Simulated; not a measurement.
# Formation energy and levels of the substitutional impurity Pt_Si in SiC (P6_3mc)

Aim: at which Fermi levels does Pt_Si in SiC (P6_3mc) change its charge? The model is a cell of 108 host atoms with 1 Si taken out and 1 Pt put in.

Main program and level: unnamed code; place-levels on r2SCAN runs: charge-transition levels and formation energies with image-charge correction and potential alignment at the atomic sites; PAW set soft_1.

Experimental background.

“Charge spill-out and work function of few-layer graphene on SiC(0001)” (2018, arxiv:1806.04908) quotes from earlier work for SiC, 6H (bulk crystal, literature): band gap (indirect gap, experimental literature value) 3.03 eV [Literature value cited in passing in the theory part; temperature and measurement method …].

**1. The starting structure**

The cell holds 108 atoms: 53 Si, 54 C and 1 Pt. Its edges and angles: a = 9.236 Å, b = 9.236 Å, c = 15.108 Å, α = 90.0°, β = 90.0°, γ = 120.0°. It derives from SiC (space group P6_3mc). Nearest the centre at fractional (0.667, 0.667, 0.500): Pt101 at 0.00 Å, C71 at 1.89 Å, C107 at 1.89 Å, C59 at 1.89 Å, C104 at 1.89 Å, Si77 at 3.08 Å, Si53 at 3.08 Å, Si5 at 3.08 Å.

The host's dielectric constants go in as inputs: (7.09, 7.09, 7.35) for the electrons alone, (10.43, 10.43, 10.95) with the ions, computed on the host (DFPT, PBEsol, on the r2SCAN cell), and a cell off the functional's own equilibrium shifts the ionic part.

The cell's shortest repeat is 9.2 Å.

**2. Charge states**

Levels follow from differences of total energies between charge states, each relaxed by itself.

Each atom starts 0.05 Å or so off its site in a random direction: a symmetric start keeps its symmetry, and would miss off-centre moves and Jahn–Teller distortions. Forces are taken at one point at (¼, ¼, ¼). The cell holds 1 electron more than the neutral one, with a uniform background that keeps it neutral on the whole. The electron count is odd, so at least one spin is unpaired; this run locks the moment at 1 μB.

The sampling was tested on the host first: at the k-points planned (1x1x1 shifted 0.25 0.25 0.25) its energy lies -0.041 eV an atom from the dense-mesh value, a large miss, so this sampling is coarse for the host.

One of the inputs; charge, spin and start change from state to state.

qm1_M1.relax/input.yaml

```yaml
crystal:
  lattice:
    - [3.07866498, 0.0, 0.0]
    - [-1.53933249, 2.66620208, 0.0]
    - [0.0, 0.0, 15.1078644]
  atoms:
    - { symbol: Si, position: [0.33333333, 0.66666667, 0.8329854] }
    - { symbol: Si, position: [0.66666667, 0.33333333, 0.3329854] }
    - { symbol: Si, position: [0.66666667, 0.33333333, 0.66650102] }
    - { symbol: Si, position: [0.33333333, 0.66666667, 0.16650102] }
    - { symbol: Si, position: [0.0, 0.0, 0.49972248] }
    - { symbol: Si, position: [0.0, 0.0, 0.99972248] }
    - { symbol: C, position: [0.0, 0.0, 0.87436694] }
    - { symbol: C, position: [0.0, 0.0, 0.37436694] }
    - { symbol: C, position: [0.33333333, 0.66666667, 0.70799668] }
    - { symbol: C, position: [0.66666667, 0.33333333, 0.20799668] }
    - { symbol: C, position: [0.66666667, 0.33333333, 0.54152848] }
    - { symbol: C, position: [0.33333333, 0.66666667, 0.04152848] }
  supercell: [3, 3, 1]
  defects: [{ substitution: { at: 100, symbol: Pt } }]
total_charge: -1
basis:
  ecutwfc: 500
  xc_grid: 2
hamiltonian:
  xc: r2scan
  pseudopotentials: { kind: paw, paw: { folder: soft_1 } }
kpoints:
  mp_grid: { grid: [1, 1, 1], shift: [0.25, 0.25, 0.25] }
magnetization:
  spin_polarized: true
  initial_magnetization: 1
  spin_locking: { lock_magnetization: hard }
scf:
  occupations: { method: fixed }
  max_iter: 80
output:
  forces: true
  charged_corrections:
    epsilon: [7.09, 7.09, 7.35]
    static_epsilon: [10.43, 10.43, 10.95]
relax:
  f_tol: 0.02
  max_steps: 80
  random_displacement: { amplitude: 0.05, seed: 4097 }
checkpoint:
  write: "../qm1_M1.relax.run"
  compress: false
  write_wavefunctions: true
  write_every: 100000
```

The run is started by

```bash
dft run input.yaml --threads 4 --pin off --max-ram 15073MiB --backend cpu --events-out ev --progress --plain --runs-dir out
```

Defect states can disperse in a cell of this size, so the energy is taken again at a 2×2×2 shifted mesh, on the relaxed structure.

The run of this state that the levels use, under r2SCAN:

qm1_M1.point/input.yaml

```yaml
crystal:
  checkpoint: "../qm1_M1.relax.run"
  host: checkpoint
total_charge: -1
basis:
  ecutwfc: 500
  xc_grid: 2
hamiltonian:
  xc: r2scan
  pseudopotentials: { kind: paw, paw: { folder: soft_1 } }
kpoints:
  mp_grid: { grid: [2, 2, 2], shift: [0.5, 0.5, 0.5] }
magnetization:
  spin_polarized: true
  initial_magnetization: 1
  spin_locking: { lock_magnetization: hard }
scf:
  occupations: { method: fermi_dirac, width: 0.01 }
  max_iter: 80
output:
  forces: true
  eigenvalues: true
  charged_corrections:
    epsilon: [7.09, 7.09, 7.35]
    static_epsilon: [10.43, 10.43, 10.95]
    defect_position: [0.666667, 0.666667, 0.499722]
  eigenstates: { localisation: true }
  populations: true
  efg: {}
checkpoint:
  read: "../qm1_M1.relax.run"
  write: "../qm1_M1.point.run"
  compress: false
  write_wavefunctions: false
  write_every: 100000
```

Relaxations under r2SCAN at one point at (¼, ¼, ¼); times on 4 threads of Arm Neoverse V1, shared host:

```csv
charge,moment (μB),occupations,outcome,steps,largest displacement against the far atoms (Å),time
−1,1,fixed,converged,7,0.21,11 min
0,0,fixed,converged,6,0.22,3.9 min
+1,1,fixed,converged,7,0.16,9.6 min
0,2,fixed,converged,7,0.17,10 min
```

Single points under r2SCAN at a 2×2×2 shifted mesh; times on 4 threads of Arm Neoverse V1, shared host:

```csv
charge,moment (μB),occupations,outcome,time
−1,1,fermi-dirac,converged,10 min
0,0,fermi-dirac,converged,4.2 min
+1,1,fermi-dirac,converged,10 min
0,2,fermi-dirac,converged,14 min
```

Distances (Å) from Pt101 to the nearest atoms after relaxation with r2SCAN:

```csv
charge,moment (μB),1.,2.,3.,4.,5.,6.
−1,1,C 2.05,C 2.06,C 2.06,C 2.10,Si 3.04,Si 3.05
0,0,C 2.03,C 2.03,C 2.04,C 2.05,Si 3.03,Si 3.06
0,2,C 2.02,C 2.04,C 2.04,C 2.08,Si 3.09,Si 3.09
+1,1,C 2.01,C 2.02,C 2.02,C 2.03,Si 3.08,Si 3.09
```

**3. Levels against the band edges, r2SCAN**

A charged cell interacts with its images and the background, and its potential has another zero than the host's. place-levels removes the first by a point-charge model, screened by the static dielectric constant since the ions have relaxed around the charge, and the second by comparing potentials at atoms far from the defect.

The host is a run of the defect-free crystal in the same cutoffs, grids and k-points, so that basis and sampling errors cancel in part in the differences. The host is run in a cell of 12 atoms on a matching mesh. Its band edges are searched through the zone by a band path, so the gap is smaller than, or equal to, that on the mesh. Chemical potentials are energies per atom of Si (diamond) and Pt (fcc), run with the same functional and cutoff.

levels.point.yaml

```yaml
host:
  run: host.point.run
states: [qm1_M1.point.run, q0.point.run, qp1_M1.point.run, q0_M2.point.run]
geometry_from:
  qm1_M1.point.run: qm1_M1.relax.run
  q0.point.run: q0.relax.run
  qp1_M1.point.run: qp1_M1.relax.run
  q0_M2.point.run: q0_M2.relax.run
  host.point.run: host.relax.run
chemical_potentials:
  Si:
    energy: -639.06578
    dataset: <sha256 of the dataset>
  Pt:
    energy: -12538.255568
    dataset: "<sha256 of the dataset>"
epsilon: [7.09, 7.09, 7.35]
static_epsilon: [10.43, 10.43, 10.95]
vertical:
  - { from: qm1_M1.point.run, to: qm1_M1.point_neutral.run }
  - { from: qp1_M1.point.run, to: qp1_M1.point_neutral.run }
```

The run is started by

```bash
dft place-levels levels.point.yaml -- --threads 4 --pin off --max-ram 15073MiB
```

Numbers of over 12 decimals in the logs are rounded to 6 here.

The log of the run:

```text
[... repeated set-up lines and file paths are left out, and long positions are rounded to six places ...]
(+1/0) 0.839 eV above the valence edge, 1.530 eV under the conduction edge
(0/-1) 1.595 eV above the valence edge, 0.773 eV under the conduction edge
formation energy of charge +1: +4.549 eV with the Fermi level at the valence edge
formation energy of charge 0: +5.388 eV with the Fermi level at the valence edge
formation energy of charge -1: +6.983 eV with the Fermi level at the valence edge
vertical -1 to 0: no energy, since no alignment is typed
  the change from vertical[0].from (qm1_M1.point.run) to vertical[0].to (qm1_M1.point_neutral.run): by its potential at epsilon [7.09, 7.09, 7.35] it stands at 0.621 0.719 0.518, with an rms radius of about 2.3 Å (1.5 1.3 1.1 Å across the planes of the cell's [...]
vertical +1 to 0: no energy, since no alignment is typed
  the change from vertical[1].from (qp1_M1.point.run) to vertical[1].to (qp1_M1.point_neutral.run): by its potential at epsilon [7.09, 7.09, 7.35] it stands at 0.616 0.717 0.511, with an rms radius of about 2.4 Å (1.4 1.4 1.4 Å across the planes of the cell's [...]
  edges by r2scan, gap 2.368 eV; the host is sampled to repeats of 18.47 Å
  the defect's cells are sampled to repeats of 18.47 Å, like sampling
  charge +1: -60036.0077 eV with its correction of +0.346 eV, at epsilon [10.43, 10.43, 10.95], aligned at sites: +0.1796 eV, mean over 73 atomic sites at or beyond 4.62 Å from the host's site at [0.6663, 0.6671, 0.4997] by the defect at [0.6667, 0.6667, [...]
  states[2] (qp1_M1.point.run): levels filled in part (TS 0.004 eV): its energy is of no whole electron's
  charge 0: +0.000 eV for its dipole among its images, +0.000 omitted
  states[3] (q0_M2.point.run): levels filled in part (TS 0.001 eV): its energy is of no whole electron's
  charge -1: -60014.7058 eV with its correction of -0.037 eV, at epsilon [10.43, 10.43, 10.95], aligned at sites: +0.2036 eV, mean over 73 atomic sites at or beyond 4.62 Å from the host's site at [0.6663, 0.6671, 0.4997] by the defect at [0.6667, 0.6667, [...]
  charge 0: states[1] (q0.point.run) stands 0.108 eV higher, with a moment of 0.00 μB against 2.00
  of states[2] (qp1_M1.point.run): it parts from the run at its places by a charge that spreads by about 1.4 Å along one vector (1.4 Å or more is wide), by its potential at epsilon [7.09, 7.09, 7.35], taken for that of held ions (one typed too small widens [...]
  of states[3] (q0_M2.point.run): stability_check_not_made
  of states[0] (qm1_M1.point.run): it parts from the run at its places by a charge that spreads by about 1.5 Å along one vector (1.4 Å or more is wide), by its potential at epsilon [7.09, 7.09, 7.35], taken for that of held ions (one typed too small widens [...]
  of vertical[0].from (qm1_M1.point.run): stability_check_not_made; [...]
  vertical[0].to (qm1_M1.point_neutral.run): levels filled in part (TS 0.011 eV): its energy is of no whole electron's
  vertical[1].from (qp1_M1.point.run): levels filled in part (TS 0.004 eV): its energy is of no whole electron's
  of vertical[1].from (qp1_M1.point.run): its sublattices stand up to 0.0142 Å off the host's, which by the two runs' forces adds about -0.01 eV to its energy against the host's, and moves the band edges: relax the crystal first, and build the cells on it; [...]
  vertical[1].to (qp1_M1.point_neutral.run): levels filled in part (TS 0.013 eV): its energy is of no whole electron's
```

Elapsed: 0.58 s, on 4 threads of Arm Neoverse V1, shared host.

Levels between the charges placed, in eV above the valence top:

```csv
,gap (eV),(+1/0),(0/−1)
r2SCAN,2.37,0.84,1.60
```

Corrections by state:

```csv
charge,moment (μB),image terms and alignment (eV),band filling (eV),ε used,"over the lowest of its charge, as the program ranks them, band filling apart (eV)"
+1,1.0,0.346,-,"principal values (10.43, 10.43, 10.95)",0.000
0,2.0,0.000,-,-,0.000
−1,1.0,-0.037,-,"principal values (10.43, 10.43, 10.95)",0.000
0,0.0,0.000,-,-,0.108
```

The charged structures listed were also run neutral, and place-levels reads from each pair, by the potential or the spins, how wide the charge is by which they differ; that can be the carrier of either run.

```csv
charge,rms radius (Å),spread where it is widest against the cell (Å),wide from (Å),reading
+1,2.4,1.41,1.39,wide
−1,2.3,1.45,1.39,wide
```

The neutral runs of these pairs need not share the spin of the lowest neutral state, and very wide values only mean spread over the cell.

From the program's caveats on the states, each cut to its opening words:

- charge +1 (1 μB): it parts from the run at its places by a charge that spreads by about 1.4 Å along one vector (1.4 Å or more is wide), by its potential at epsilon [7.09, 7.09, [...]
- charge +1 (1 μB): the host's ions (past the first shell or, of a walk that freed a part, those that it held) aren't shown at rest: they stand up to 0.056 Å off their sites, 1.62 [...]
- charge +1 (1 μB): its sublattices stand up to 0.0142 Å off the host's, which by the two runs' forces adds about -0.01 eV to its energy against the host's, and moves the band [...]
- charge +1 (1 μB): its moments are held at its close (magnetization.spin_locking), by a field of 0.006 eV a Bohr magneton, and its energy and levels are of the state that this [...]
- charge +1 (1 μB), 0 (2 μB), −1 (1 μB): flagged: stability check not made
- charge −1 (1 μB): it parts from the run at its places by a charge that spreads by about 1.5 Å along one vector (1.4 Å or more is wide), by its potential at epsilon [7.09, 7.09, [...]
- charge −1 (1 μB): the host's ions (past the first shell or, of a walk that freed a part, those that it held) aren't shown at rest: they stand up to 0.033 Å off their sites, 0.58 [...]

The host's formation energy from the elements is -0.356 eV per atom; it sets how far the chemical potentials can move.

Limit set by the element alone; other compounds of these elements are not counted. Chemical potentials from the elements' reference states: C 0.00 eV, Si -0.71 eV, Pt 0.00 eV. Formation energy by charge state (C-rich; gap 2.37 eV):

```csv
charge,at valence top (eV),at conduction bottom (eV),correction included (eV)
+1,3.84,6.20,0.35
0,4.67,4.67,0.00
−1,6.27,3.90,-0.04
```

Fermi level (eV), lowest formation energy (eV) and a bar from the least value:
```
     0.00       3.84 
     0.22       4.05 ########
     0.43       4.27 ###############
     0.65       4.48 #######################
     0.86       4.67 ##############################
     1.08       4.67 ##############################
     1.29       4.67 ##############################
     1.51       4.67 ##############################
     1.72       4.55 #########################
     1.94       4.33 ##################
     2.15       4.12 ##########
     2.37       3.90 ##
```

Limit set by the element alone; other compounds of these elements are not counted. Chemical potentials from the elements' reference states: Si 0.00 eV, C -0.71 eV, Pt 0.00 eV. Formation energy by charge state (Si-rich; gap 2.37 eV):

```csv
charge,at valence top (eV),at conduction bottom (eV),correction included (eV)
+1,4.55,6.92,0.35
0,5.39,5.39,0.00
−1,6.98,4.61,-0.04
```

```tsv
Fermi level (eV)	lowest formation energy (eV)
0.00	4.55
0.22	4.76
0.43	4.98
0.65	5.19
0.86	5.39
1.08	5.39
1.29	5.39
1.51	5.39
1.72	5.26
1.94	5.04
2.15	4.83
2.37	4.61
```

**4. The same at the relaxations' own k-points**

The relaxations' own energies give the levels at their sampling, for comparison.

levels.relax_mesh.yaml

```yaml
host:
  run: host.relax.run
states: [qm1_M1.relax.run, q0.relax.run, qp1_M1.relax.run, q0_M2.relax.run]
chemical_potentials:
  Si:
    energy: -639.06578
    dataset: <sha256 of the dataset>
  Pt:
    energy: -12538.255568
    dataset: "<sha256 of the dataset>"
```

The run is started by

```bash
dft place-levels levels.relax_mesh.yaml -- --threads 4 --pin off --max-ram 15073MiB
```

The log of the run:

```text
(+1/0) 0.812 eV above the valence edge, 1.567 eV under the conduction edge
(0/-1) 1.526 eV above the valence edge, 0.852 eV under the conduction edge
formation energy of charge +1: +4.918 eV with the Fermi level at the valence edge
formation energy of charge 0: +5.730 eV with the Fermi level at the valence edge
formation energy of charge -1: +7.256 eV with the Fermi level at the valence edge
  edges by r2scan, gap 2.378 eV; the host is sampled to repeats of 16.00 Å
[... the lines on each state left out ...]
```

It took 0.19 s on 4 threads.

Levels between neighbouring charges, in eV above the valence top:

```csv
,gap (eV),(+1/0),(0/−1)
"one point at (¼, ¼, ¼)",2.38,0.81,1.53
a 2×2×2 shifted mesh,2.37,0.84,1.60
```

Going from one point at (¼, ¼, ¼) to a 2×2×2 shifted mesh moves the levels that carry no band-filling term by up to 0.07 eV and formation energies against the elements by up to 0.37 eV.

**5. Summary of results**

| Quantity | Value |
| --- | --- |
| gap of the host | 2.37 eV (r2SCAN) |
| level (plus 1/0) | 0.84 eV above the valence top |
| level (0/minus 1) | 1.60 eV above the valence top |
| lowest of the charges placed, just above the valence top (0.02 eV) | +1 |
| lowest of the charges placed, just below the conduction bottom (0.02 eV) | −1 |
| lowest formation energy at mid-gap of the charges run, C-rich | 4.67 eV |
| lowest formation energy at mid-gap of the charges run, Si-rich | 5.39 eV |

In words: Of the charges placed (−1, 0 and +1), the lowest changes at 0.84 eV (+1/0) and 1.60 eV (0/−1) above the valence top, in a gap of 2.37 eV. Charges above +1 and below −1 were not placed, so these runs say nothing of levels that involve them. States placed: +1 at 1 μB; 0 at 2 μB and 0 μB; −1 at 1 μB. Other spin states or structures, where not listed, weren't placed. Pt is taken at its element; compounds, which aren't counted here, bound the chemical potentials and would shift these formation energies. Going from one point at (¼, ¼, ¼) to a 2×2×2 shifted mesh moves the levels that carry no band-filling term by up to 0.07 eV and formation energies against the elements by up to 0.37 eV. What this leaves open: r2SCAN makes the gap too small and tends to spread out bound carriers; spin–orbit coupling, which can matter with heavy atoms, is left out; force components of up to 0.77 eV/Å remain in a run at the final settings.

Computed beside measured:

| quantity | measured | r2SCAN |
| --- | --- | --- |
| band gap (least gap of the host) (eV) | 3.03 | 2.37 (-0.66 eV) |

Measured values from arxiv:1806.04908 (2018).

**Verdict.** The band gap is off by -0.66 eV: a clear miss. Local and semilocal functionals usually give gaps below the measured ones. Zero-point and thermal motion shift the measured gap.

[Logs are printed without paths, hosts, clocks, repeated set-up lines and the standing remarks that a program may print on its own settings, such as how far it seeks lower states.]

[Hosts, paths, dates, database ids (printed as entryN), source tags and the programs' standing remarks are cut or masked in the printed files.]

[Where a table of states has a column of steps, it counts the stored structures, which are thinned; the runs took as many ionic steps or more.]

[A defect's name tells the site on which it was built; relaxed atoms can leave that site.]

[For some hosts the program warned that the k-mesh of the response run may be too coarse for force constants and the static dielectric constant; such warnings are not shown here.]
